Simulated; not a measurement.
# GdRh2: which magnetic order is lowest, part 2 of 2

Aim: find out whether GdRh2 carries moments, and which collinear order costs least.

Plane-wave spin-polarised DFT; first run at LDA; each input names its own settings.

So far, largest site moment (μB): step 2 (start 1: ferro ++) 6.96; step 3 (run 2 (antiferro +−)) 6.93; step 4 (run 3 (antiferro q=(0,1/2,1/2) +−+−)) 6.93.

## (5) Run 4 (antiferro q=(0,0,1/2) +−−+)

Level of this step: LDA; plane-wave spin-polarised DFT, collinear, default PAW files, self-consistent single point.

A self-consistent run from these starting moments shows which magnetic state they lead to.

This order needs a doubled cell of 12 atoms.

This run holds the same structure in another cell (b 10.651 → 5.325 Å, c 9.224 → 10.651 Å, α 30.0 → 60.0°, β 54.7 → 60.0°).

input.yaml reads:

```yaml
crystal:
  lattice:
    - [0.0, 3.7656692826, 3.7656692826]
    - [3.7656692826, 0.0, 3.7656692826]
    - [7.5313385652, 7.5313385652, 0.0]
  atoms:
    - { symbol: Gd, position: [0.75, 0.75, 0.375], spin: 7.0 }
    - { symbol: Gd, position: [0.75, 0.75, 0.875], spin: -7.0 }
    - { symbol: Gd, position: [0.5, 0.5, 0.25], spin: -7.0 }
    - { symbol: Gd, position: [0.5, 0.5, 0.75], spin: 7.0 }
    - { symbol: Rh, position: [0.125, 0.125, 0.3125] }
    - { symbol: Rh, position: [0.125, 0.125, 0.8125] }
    - { symbol: Rh, position: [0.125, 0.625, 0.0625] }
    - { symbol: Rh, position: [0.125, 0.625, 0.5625] }
    - { symbol: Rh, position: [0.125, 0.125, 0.0625] }
    - { symbol: Rh, position: [0.125, 0.125, 0.5625] }
    - { symbol: Rh, position: [0.625, 0.125, 0.0625] }
    - { symbol: Rh, position: [0.625, 0.125, 0.5625] }
magnetization:
  spin_polarized: true
kpoints:
  mp_grid: { grid: [8, 8, 4] }
hamiltonian:
  xc: lda
scf:
  occupations: { method: fermi_dirac, width: 0.1 }
  lower_state_search: "off"
checkpoint:
  write: ground.run
  compress: false
  write_wavefunctions: false
  write_every: 100000
```

The run is started by

```console
$ dft run input.yaml --threads 4 --pin off --max-ram 8192MiB --backend cpu --events-out ev --progress --plain --runs-dir out
```

Numbers of over 12 decimals in the logs are rounded to 6 here.

Log:

```text
[...]
Crystal: 12 atoms, lattice volume = 213.593 Å³
Basis set: ecut = 420 eV, 4145 PW (Γ)
Bands: 142, of which v1, the nominal top of the filled ones, is band 104 counted from 1 (103 counted from 0)
Symmetry: 12 space group operations
[...]
k-points: 35 of 256
[...]
Starting moments: Σ|m| = 28 μB on 4 of 12 sites
[...]
Free energy (F): -86745.125120 eV
[...]
Internal energy: -86744.863883 eV  (E = F + TS)
E sigma→0 (E₀):  -86744.994502 eV
Entropy (-TS):   -0.261237 eV (-21.770 meV/atom)
Fermi energy:    18.703006 eV
[...]
[key lines of the parts left out:]
SCF converged after 17 iterations
Magnetization: 0.0000 μB (104.0000 up, 104.0000 down)
```

The job ended after 17 s (4 threads of Intel Xeon Platinum 8488C (Sapphire Rapids), shared host; peak memory 1.7 GiB).

The run ends antiferromagnetic, with moments up to 6.94 μB, 1.39 meV an atom above the first run in free energy.

## (6) Run 5 (antiferro q=(0,0,1/2) +−+−)

This order needs a doubled cell of 12 atoms.

Edit input.yaml of step 5 so:

```diff
@@ -8,4 +8,4 @@
     - { symbol: Gd, position: [0.75, 0.75, 0.875], spin: -7.0 }
-    - { symbol: Gd, position: [0.5, 0.5, 0.25], spin: -7.0 }
-    - { symbol: Gd, position: [0.5, 0.5, 0.75], spin: 7.0 }
+    - { symbol: Gd, position: [0.5, 0.5, 0.25], spin: 7.0 }
+    - { symbol: Gd, position: [0.5, 0.5, 0.75], spin: -7.0 }
     - { symbol: Rh, position: [0.125, 0.125, 0.3125] }
```

Log:

```text
[...]
Crystal: 12 atoms, lattice volume = 213.593 Å³
Basis set: ecut = 420 eV, 4145 PW (Γ)
Bands: 142, of which v1, the nominal top of the filled ones, is band 104 counted from 1 (103 counted from 0)
Symmetry: 12 space group operations
[...]
k-points: 35 of 256
[...]
Starting moments: Σ|m| = 28 μB on 4 of 12 sites
[...]
Free energy (F): -86745.118539 eV
[...]
Internal energy: -86744.858835 eV  (E = F + TS)
E sigma→0 (E₀):  -86744.988687 eV
Entropy (-TS):   -0.259704 eV (-21.642 meV/atom)
Fermi energy:    18.706405 eV
[...]
[key lines of the parts left out:]
SCF converged after 17 iterations
Magnetization: 0.0000 μB (104.0000 up, 104.0000 down)
```

The job ended after 17 s (4 threads; peak memory 1.7 GiB; 66 s of CPU time).

The run ends antiferromagnetic, with moments up to 6.94 μB, 1.94 meV an atom above the first run in free energy.

## (7) Ranking

Lowest of the starts tried; no proof of the ground state. Ranking, by row:

| typed order | final state | order kept | energy over the lowest (meV an atom) | energy (meV a magnetic atom) | largest moment (μB) | net moment (μB a cell) | atoms |
| --- | --- | --- | --- | --- | --- | --- | --- |
| ferro ++ | ferromagnetic | yes | 0 | 0 | 6.96 | 13.97 | 6 |
| antiferro q=(0,0,1/2) +--+ | antiferromagnetic | yes | 1.39 | 4.169 | 6.936 | 0 | 12 |
| antiferro q=(0,1/2,1/2) +-+- | antiferromagnetic | yes | 1.771 | 5.314 | 6.934 | 0 | 12 |
| antiferro q=(0,0,1/2) +-+- | antiferromagnetic | yes | 1.938 | 5.814 | 6.936 | 0 | 12 |
| antiferro +- | antiferromagnetic | yes | 2.42 | 7.261 | 6.929 | 0 | 6 |

## (8) Check by the couplings

Couplings from a run on the lowest state (constrained moments), the nearest shells, then any above a tenth of the largest J:

| pair | distance (Å) | mean J (meV) | range within the shell (meV) |
| --- | --- | --- | --- |
| Gd–Gd | 3.26 | 0.307 | 0 |
| Gd–Gd | 5.33 | 0.116 | 0 |
| Gd–Gd | 6.24 | 0.219 | 0 |
| Gd–Gd | 7.53 | 0.0112 | 0 |
| Gd–Gd | 8.21 | -0.00525 | 0 |
| Gd–Gd | 9.22 | -0.00252 | 0 |
| Gd–Gd | 9.78 | 0.00542 | 0.0093 |
| Gd–Gd | 10.65 | 0.00496 | 0 |

With E = −Σ J e·e over ordered pairs, summed pair by pair out to 11.14 Å, the orders cost (meV a magnetic atom):

| typed order | self-consistent | from the couplings |
| --- | --- | --- |
| ferro ++ | 0.0 | 0.0 |
| antiferro q=(0,0,1/2) +--+ | 4.2 | 4.5 |
| antiferro q=(0,1/2,1/2) +-+- | 5.3 | 5.6 |
| antiferro q=(0,0,1/2) +-+- | 5.8 | 6.1 |
| antiferro +- | 7.3 | 7.7 |

## (9) What came out

| Property | Result |
| --- | --- |
| lowest state found | ferromagnetic (typed ferro ++) |
| largest site moment in that state | 6.96 μB |
| net moment a cell in that state | 14.0 μB |
| next state | antiferromagnetic, 4.17 meV a magnetic atom higher |

In words: Of the runs that finished, the ferromagnetic state from the start «ferro ++» lies lowest, with moments up to 6.96 μB, 4.2 meV a magnetic atom below the next, an antiferromagnetic state. The moments on Gd change by no more than 1 % between the orders, so they keep their size. The couplings rank the orders as the self-consistent runs do; the largest miss is 0.417 meV, on an order at 7.26 meV.

Caveats: Only free energies at a smearing of 0.1 eV are compared; with states at the Fermi level the differences shift at zero width. Only 5 distinct end states were reached, which is no proof of the ground state: further patterns and wavevectors are not in the ranking. The cell is a computed entry of a database, at its computed volume; whether it is the phase that this substance takes at low temperature was not checked, so the results belong to this structure alone. The program's own search for lower states was off in the run that this rests on. Without a U the 4f levels lie too near the Fermi level, which distorts moments, couplings and any orbital moment. The 4f shell is half filled, so it carries no orbital moment to first order.

[Logs and program files are shortened in this print: banners, set-up blocks, solver, clock and traceback lines can be left out without a mark of their own.]

[Logs are printed without paths, hosts, clocks, repeated set-up lines and the standing remarks that a program may print on its own settings, such as how far it seeks lower states.]

[Hosts, paths, dates, database ids (printed as entryN), source tags and the programs' standing remarks are cut or masked in the printed files.]

[Where a cell is said to come from a database of computed structures, the database is the Materials Project.]
